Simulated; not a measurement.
# K2PtC2 (P-3m1): V_C, q = +1, part 2 of 2

Aim: the structure, spin and electronic states of V_C in K2PtC2 (P-3m1) with charge +1. The model is a cell of 40 host atoms with 1 C taken out.

Plane-wave PAW DFT, PBEsol; relaxation and single points of a defect supercell at fixed charge in a uniform background.

So far: Set-up; Relaxation, PBEsol.

### 3. Single point on the relaxed structure

Level of this step: plane-wave PAW DFT, PBEsol; single point of a charged defect supercell on the structure relaxed with PBEsol.

This run also reports how far each state near the gap is spread, and the spin density at the nuclei.

qp1_M1.point/input.yaml reads:

```yaml
crystal:
  checkpoint: "../qp1_M1.relax_smeared.run"
  host: checkpoint
total_charge: 1
basis:
  ecutwfc: 420
  xc_grid: 2
hamiltonian:
  xc: pbesol
kpoints:
  mp_grid: { grid: [1, 1, 1], shift: [0.25, 0.25, 0.25] }
magnetization:
  spin_polarized: true
  initial_magnetization: 1
  spin_locking: { lock_magnetization: hard }
scf:
  occupations: { method: fermi_dirac, width: 0.01 }
  max_iter: 60
output:
  forces: true
  eigenvalues: true
  charged_corrections:
    epsilon: [3.44, 3.44, 16.86]
    static_epsilon: [5.98, 5.98, 26.06]
    defect_position: [0.5, 0.5, 0.561057]
  eigenstates: { localisation: true }
  populations: true
  efg: {}
  band_densities: [{ bands: [v1, v1] }, { bands: [c1, c1] }]
  write_density: true
  write_potential: true
  volumetric_format: npy
  elf: true
checkpoint:
  read: "../qp1_M1.relax_smeared.run"
  write: "../qp1_M1.point.run"
  compress: false
  write_wavefunctions: false
  write_every: 100000
```

The run is started by

```
$ dft run input.yaml --threads 4 --pin off --max-ram 6594MiB --backend cpu --events-out ev --progress --plain --runs-dir out
```

Numbers of over 12 decimals in the logs are rounded to 6 here.

Output:

```text
[...]
crystal.checkpoint: the structure is that of <dir>, a `relax` run, at its step 7: its result, under pbesol at a charge of 1 e; 39 atoms read, 0 with a starting moment; crystal.structure_sha256 for this input is
Pt: output.efg is read without spin–orbit coupling, which moves field gradients at and beside such atoms by some per cent and up to a factor of two; PAW files take it under magnetization.noncollinear and magnetization.spin_orbit
[...]
Crystal: 39 atoms, lattice volume = 934.964 Å³
Basis set: ecut = 420 eV, 18287 PW (Γ), exchange–correlation on 144×144×144 points (8 copies of the dense FFT grid, shifted against one another)
Bands: 213, of which v1, the nominal top of the filled ones, is band 174 counted from 1 (173 counted from 0)
Symmetry: 1 space group operations
[...]
k-points: 1
[...]
Stability of the state it starts from, as read at its close in the collinear treatment: not read negative (Ritz values of 1 − χ₀K, real part plus size of imaginary part, from 0.22 to 0.23, by its mixing steps under no symmetry); [...]
Starting moments: Σ|m| = 1 μB on 39 of 39 sites; this step starts from the density that it was given
[...]
SCF iter   1: F=—  HF=-127030.501048 eV  |F-HF|=—  |Δ(HF+E_count)|=         —  Δρ=3.69e-7 (↑3.69e-7 ↓3.20e-7)  dr2=6.64e-9  dr2_m=1.26e-10  M=1.000 μB ∫|m|=1.154 μB  β_m=0.30  ethr=6.06e-12  ⟨swp⟩=4.0  Hψ=1054  notcnv=0
[...]
spin=Collinear: Resta preconditioning applied to the charge; magnetization (m = ρ↑ − ρ↓) channel mixes plain (no charge-response kernel on spin).
SCF iter   2: F=-127030.501048 eV  HF=-127030.501048 eV  |F-HF|=5.24e-10  |Δ(HF+E_count)|=  2.33e-10  Δρ=2.17e-7 (↑2.17e-7 ↓1.64e-7)  dr2=1.86e-9  dr2_m=8.25e-11  M=1.000 μB ∫|m|=1.154 μB  ethr=1.91e-12  ⟨swp⟩=6.0  Hψ=1870  notcnv=0
SCF 1 converged in 2 iterations: F = -127030.501048 eV  dr2 = 1.86e-9
[...]
SCF converged after 2 iterations
[...]
Magnetization: 1.0000 μB (174.0000 up, 173.0000 down)
Absolute magnetization: 1.1506 μB (∫|ρ↑−ρ↓|, with the PAW one-centre terms)
[...]
Per-site moments (μB) at R_I (Å): [(0.00736953, 1.208669), (0.000482311, 1.218941), (0.00221016, 0.807009), [... 36 left out ...]
Free energy (F): -127030.501048 eV
[...]
Internal energy: -127030.497698 eV  (E = F + TS)
E sigma→0 (E₀):  -127030.499373 eV
Entropy (-TS):   -0.003350 eV (-0.086 meV/atom)
Fermi energy:    5.611997 (↑ 5.611997, ↓ 5.634078) eV
[...]
--- Forces (eV/Å), atoms counted from 1 ---
  atom   1  K     -0.00002721    -0.00099834    -0.00029227
  atom   2  K     -0.00029439     0.00029078    -0.00118180
  [... 4 atoms left out ...]
  atom   7  K      0.00064885     0.00025209     0.00075177
  [... 9 atoms left out ...]
  atom  17  K      0.00067681     0.00075761    -0.00030602
  [... 3 atoms left out ...]
  atom  21  K      0.00029331    -0.00078130    -0.00069600
  [... 9 atoms left out ...]
  atom  31  K      0.00042902     0.00106430    -0.00094623
  [... 1 atom left out ...]
  atom  33  Pt    -0.00025591     0.00091599    -0.01486657
  atom  34  C     -0.00006102    -0.00283256     0.01640446
  [... 2 atoms left out ...]
  atom  37  K     -0.00003078     0.00080942     0.00040259
  atom  38  Pt    -0.00160533     0.00227173    -0.00185833
  atom  39  C      0.00053713    -0.00181193     0.00393708
  max |Σ_I F_I| component: 2.04e-5 eV/Å
--- PAW observables at the nuclei: V_zz in 10²¹ V/m², potentials from the cell's mean, atoms counted from 1 ---
  atom   1  K  V_zz =    +2.582573   η = 0.7007   by run symmetry: allowed
            electrostatic potential = -2065.003818 V   contact ρ = 34666.905152 e/Å³   contact ρ_s (e/Å³): all electrons +0.297443, valence +0.297840
  [... 10 lines on atoms farther from the defect left out ...]
  atom   7  K  V_zz =    -2.186730   η = 0.7409   by run symmetry: allowed
[...]
atom  17  K  V_zz =    -1.893774   η = 0.9118   by run symmetry: allowed
[...]
atom  21  K  V_zz =    +2.442913   η = 0.8022   by run symmetry: allowed
[...]
atom  31  K  V_zz =    -2.526830   η = 0.9313   by run symmetry: allowed
[...]
atom  33  Pt V_zz =   -50.512038   η = 0.8970   by run symmetry: allowed
[...]
atom  34  C  V_zz =    +5.985507   η = 0.9329   by run symmetry: allowed
[...]
atom  37  K  V_zz =    -1.916599   η = 0.9224   by run symmetry: allowed
[...]
atom  38  Pt V_zz =   -10.871091   η = 0.7461   by run symmetry: allowed
[...]
atom  39  C  V_zz =    -3.304531   η = 0.4263   by run symmetry: allowed
[...]
F Makov-Payne    = n/a  (the rows are of the electrons' constant alone; dft place-levels tells what screens the charge)
[...]
--- Band table (eV) ---
[...]
--- Löwdin populations: 39 sites ---
  site symbol       q [e]    m [muB]
     0      K      8.2888     0.0238
     1      K      8.2682     0.0005
  [... 4 atoms left out ...]
     6      K      8.2792     0.0004
  [... 9 atoms left out ...]
    16      K      8.2854     0.0079
  [... 3 atoms left out ...]
    20      K      8.2862     0.0159
  [... 9 atoms left out ...]
    30      K      8.2744     0.0036
  [... 1 atom left out ...]
    32     Pt     17.8303     0.1154
    33      C      4.7584     0.6715
  [... 2 atoms left out ...]
    36      K      8.2882     0.0135
    37     Pt     18.1923     0.0121
    38      C      4.3635     0.0874
  spilling = 0.004181 (of n_electrons = 347.000000)
--- Band densities, each state counted as filled ---
  window                                       electrons  max residual (eV)  cut levels
  bands: [v1, v1]                    1.000000 + 1.000000             8.0e-6           0
  bands: [c1, c1]                    1.000000 + 1.000000             7.6e-6           0
```

Run time: 27 s. Hardware: 4 threads of Arm Neoverse V1, shared host; peak memory 2.1 GiB.

States next to the filling edge at the first k-point, on the run's own zero (eigenstates.tsv). The participation number counts the atoms that a state is spread over, of 39; bands count from 0.

```tsv
spin	band	energy (eV)	occupation	participation	largest share on	share
down	167	5.263	1.00	12.4	Pt28	0.14
down	168	5.299	1.00	13.1	Pt18	0.13
down	169	5.312	1.00	9.5	Pt28	0.19
down	170	5.331	1.00	9.5	Pt18	0.19
down	171	5.361	1.00	12.7	Pt8	0.15
down	172	5.386	1.00	13.4	Pt8	0.14
down	173	5.881	0.00	4.3	C34	0.41
down	174	6.227	0.00	4.9	C34	0.38
down	175	7.266	0.00	5.1	Pt38	0.39
down	176	7.513	0.00	30.9	Pt38	0.07
down	177	7.581	0.00	33.0	Pt38	0.06
up	168	5.292	1.00	10.8	Pt18	0.17
up	169	5.308	1.00	11.1	Pt28	0.17
up	170	5.330	1.00	11.5	Pt18	0.16
up	171	5.361	1.00	12.8	Pt8	0.15
up	172	5.386	1.00	13.7	Pt8	0.14
up	173	5.580	0.96	4.6	C34	0.38
up	174	5.644	0.04	4.3	C34	0.40
up	175	7.177	0.00	4.7	Pt38	0.41
up	176	7.481	0.00	26.9	Pt38	0.10
up	177	7.561	0.00	32.7	Pt3	0.05
up	178	7.586	0.00	31.6	Pt38	0.08
```

Under PBEsol at one point at (¼, ¼, ¼), the highest filled state is spin up, spread over 5 of 39 atoms, and the lowest empty one, 0.06 eV above it, is spin up, spread over 4 of 39 atoms.

Löwdin populations of the atoms near the centre, and their excess over far atoms of the same element, which can also hold differences between inequivalent host sites (the log counts sites from 0):

```tsv
atom	distance from the centre (Å)	electrons	excess
C34	1.22	4.758	0.180
Pt38	2.05	18.192	0.117
K17	2.99	8.285	0.015
K37	3.00	8.288	0.018
K7	3.00	8.279	0.009
Pt33	3.07	17.830	-0.245
K21	3.54	8.286	0.016
K31	3.55	8.274	0.004
```

The largest moments in the atoms' spheres: C34 0.29, Pt33 0.09, C39 0.02, Pt38 0.01, C35 -0.01, K1 0.01 μB.

Contact couplings A = (2/3) μ0 ge μB gN μN ρs / (2S h), for each element's most abundant magnetic isotope:

```tsv
atom	isotope	distance from the centre (Å)	contact spin density (e/Å³)	A (MHz)
Pt33	195Pt	3.07	-1.19	-171.5
Pt38	195Pt	2.05	-0.950	-137.3
Pt3	195Pt	6.04	0.668	96.6
Pt13	195Pt	6.05	0.513	74.2
Pt8	195Pt	5.45	0.294	42.5
Pt18	195Pt	5.45	0.222	32.1
C34	13C	1.22	0.170	28.2
Pt23	195Pt	6.04	0.119	17.1
C35	13C	5.15	-0.102	-17.0
K1	39K	3.56	0.297	9.2
```

Spin density in the ac plane at fractional y = 0.500, through the centre, with atoms of Pt and C within 0.45 Å of it.

Ten even steps from '0' (-0.01 e/Å³) to '9' (0.31 e/Å³), each cell a mean:
```
00000000000011111000000000000
00000000000012111000000000000
00000000000000000000000000000
00000000000000000000000000000
00000000000001011000000000000
00000000000000000000000000000
00000000000001001000000000000
00000000000000000000000000000
00000000000000000000000000000
00000000000000000000000000000
00000000000000000000000000000
00000000000112112110000000000
00000000001248677310000000000
00000000001249798310000000000
00000000000112112100000000000
00000000000000000000000000000
00000000000004343000000000000
00000000000001221000000000000
00000000000123123110000000000
00000000000111012100000000000
00000000000000000000000000000
00000000000000000000000000000
00000000000000000000000000000
00000000000000000000000000000
```
Columns run along a (10.2 Å), rows up along c (10.4 Å). Atoms in or near the plane, at fractional coordinates: Pt at (0.00, 0.25), C at (0.00, 0.44), C at (0.00, 0.06), Pt at (0.00, 0.75), C at (0.00, 0.94), C at (0.00, 0.56), Pt at (0.50, 0.27), C at (0.50, 0.44), C at (0.50, 0.07), Pt at (0.50, 0.76), C at (0.50, 0.94).

ELF in the ac plane at fractional y = 0.500, through the centre, with atoms of Pt and C within 0.45 Å of it. It is the smooth field of the valence electrons, not physical close to the nuclei.

Values, 13 rows by 16 columns, each cell a mean:
```
0.46 0.66 0.24 0.02 0.02 0.11 0.58 0.58 0.45 0.68 0.23 0.02 0.02 0.11 0.57 0.58
0.65 0.54 0.17 0.04 0.03 0.09 0.40 0.60 0.61 0.49 0.17 0.03 0.04 0.09 0.44 0.65
0.53 0.39 0.29 0.07 0.03 0.23 0.38 0.55 0.59 0.42 0.30 0.06 0.03 0.22 0.36 0.50
0.64 0.45 0.33 0.08 0.03 0.25 0.41 0.58 0.62 0.45 0.33 0.07 0.04 0.27 0.40 0.60
0.53 0.42 0.18 0.04 0.05 0.07 0.18 0.15 0.13 0.18 0.11 0.03 0.04 0.11 0.36 0.51
0.44 0.65 0.21 0.03 0.05 0.05 0.35 0.64 0.68 0.48 0.10 0.03 0.04 0.10 0.56 0.57
0.74 0.69 0.27 0.02 0.01 0.17 0.74 0.84 0.80 0.83 0.34 0.02 0.01 0.13 0.58 0.76
0.52 0.65 0.20 0.03 0.03 0.14 0.62 0.68 0.59 0.71 0.28 0.03 0.03 0.08 0.54 0.62
0.46 0.37 0.20 0.04 0.02 0.18 0.35 0.45 0.49 0.37 0.26 0.05 0.03 0.12 0.33 0.44
0.67 0.47 0.35 0.10 0.04 0.31 0.43 0.64 0.68 0.48 0.38 0.10 0.04 0.28 0.41 0.63
0.46 0.36 0.25 0.05 0.02 0.16 0.32 0.39 0.42 0.33 0.23 0.04 0.03 0.17 0.33 0.43
0.66 0.61 0.18 0.03 0.04 0.09 0.55 0.71 0.67 0.67 0.20 0.03 0.04 0.09 0.49 0.69
0.56 0.67 0.25 0.02 0.01 0.13 0.60 0.67 0.61 0.69 0.27 0.01 0.01 0.13 0.58 0.64
```
Columns run along a (10.2 Å), rows up along c (10.4 Å). Atoms in or near the plane, at fractional coordinates: Pt at (0.00, 0.25), C at (0.00, 0.44), C at (0.00, 0.06), Pt at (0.00, 0.75), C at (0.00, 0.94), C at (0.00, 0.56), Pt at (0.50, 0.27), C at (0.50, 0.44), C at (0.50, 0.07), Pt at (0.50, 0.76), C at (0.50, 0.94).

ELF of down spins in the ac plane at fractional y = 0.500, through the centre, with atoms of Pt and C within 0.45 Å of it. It is the smooth field of the valence electrons, not physical close to the nuclei.

Ten even steps from '0' (0.01) to '9' (0.98), each cell a mean:
```
57752000002576557631000004676
25751000001465236630000003663
77641000001367776520000002578
44331000001334443321000002334
54332100013345665332000023345
76533200023456666433100133456
76433200013346665432000123456
43332000001223332221000012334
65431000000111001110000002455
67751000000123443200000003677
15652000000368998510000003663
88752000001489999720000014678
57752000001367667520000004676
25751000001365346520000003663
77641000001467777530000002577
44331000002334443431000002334
55332100013345665432000023345
76533200023456766443100133456
76433200012335664332000123456
43332000001222332210000012334
65431000001357776420000002455
67751000001577567740000003677
15652000002575236641000003663
88752000002578888641000014678
```
Columns run along a (10.2 Å), rows up along c (10.4 Å). Atoms in or near the plane, at fractional coordinates: Pt at (0.00, 0.25), C at (0.00, 0.44), C at (0.00, 0.06), Pt at (0.00, 0.75), C at (0.00, 0.94), C at (0.00, 0.56), Pt at (0.50, 0.27), C at (0.50, 0.44), C at (0.50, 0.07), Pt at (0.50, 0.76), C at (0.50, 0.94).

From the caveats of place-levels on the PBEsol run of this state at one point at (¼, ¼, ¼), each cut to its opening words:

- charge +1 (1 μB): how wide its charge is, is not read beside other atoms or cores, and a band state would take no correction
- charge +1 (1 μB): its alignment with the host at atomic sites is doubtful: the mean over the far sites moves by -0.0533 eV from their farther parts to their nearer, more than [...]

### 4. Outcome

```
charge                                                                 : +1
total moment                                                           : 1.00 μB, locked in the input
energy gained in the first finished relaxation of this state as set up : 0.55 eV, from the randomly displaced start
largest displacement from the ideal sites                              : 0.17 Å
atoms nearest to the centre                                            : C 1.22, Pt 2.05, K 2.99, K 3.00, K 3.00, Pt 3.07 Å
correction by place-levels, image charge and alignment (PBEsol)        : 0.06 eV
highest filled state at the first k-point                              : spin up, spread over 5 of 39 atoms
lowest empty state at the first k-point                                : 0.06 eV above it, spin up, spread over 4 of 39 atoms
largest contact hyperfine coupling                                     : -172 MHz (195Pt, Pt33)
```

At charge +1 the cell relaxes by 0.55 eV from its start (a figure that depends in part on that start) in its first finished relaxation; after the last one (PBEsol) atoms stand up to 0.17 Å from the ideal sites; at the first k-point the highest filled state is spread over 5 of 39 atoms and the lowest empty one lies 0.06 eV above it. place-levels (PBEsol) holds charge +1 at 1 μB, and puts (+2/+1) at 0.00 eV (with band filling) and (+1/0) at 0.30 eV above the valence top, with a gap of 0.88 eV. The energy fell by 0.555 eV from the randomly displaced start; against the sites as typed, Pt33 ends farthest off, by 0.17 Å. Fixed occupations did not converge here, and a width of 0.01 eV did. Limits: one k-point off the zone centre stands for the whole zone; PBEsol makes the gap too small and tends to spread out bound carriers; spin–orbit coupling, which can matter with heavy atoms, is left out.

[Logs are printed without paths, hosts, clocks, repeated set-up lines and the standing remarks that a program may print on its own settings, such as how far it seeks lower states.]

[Hosts, paths, dates, database ids (printed as entryN), source tags and the programs' standing remarks are cut or masked in the printed files.]

[A defect's name tells the site on which it was built; relaxed atoms can leave that site.]

[For some hosts the program warned that the k-mesh of the response run may be too coarse for force constants and the static dielectric constant; such warnings are not shown here.]
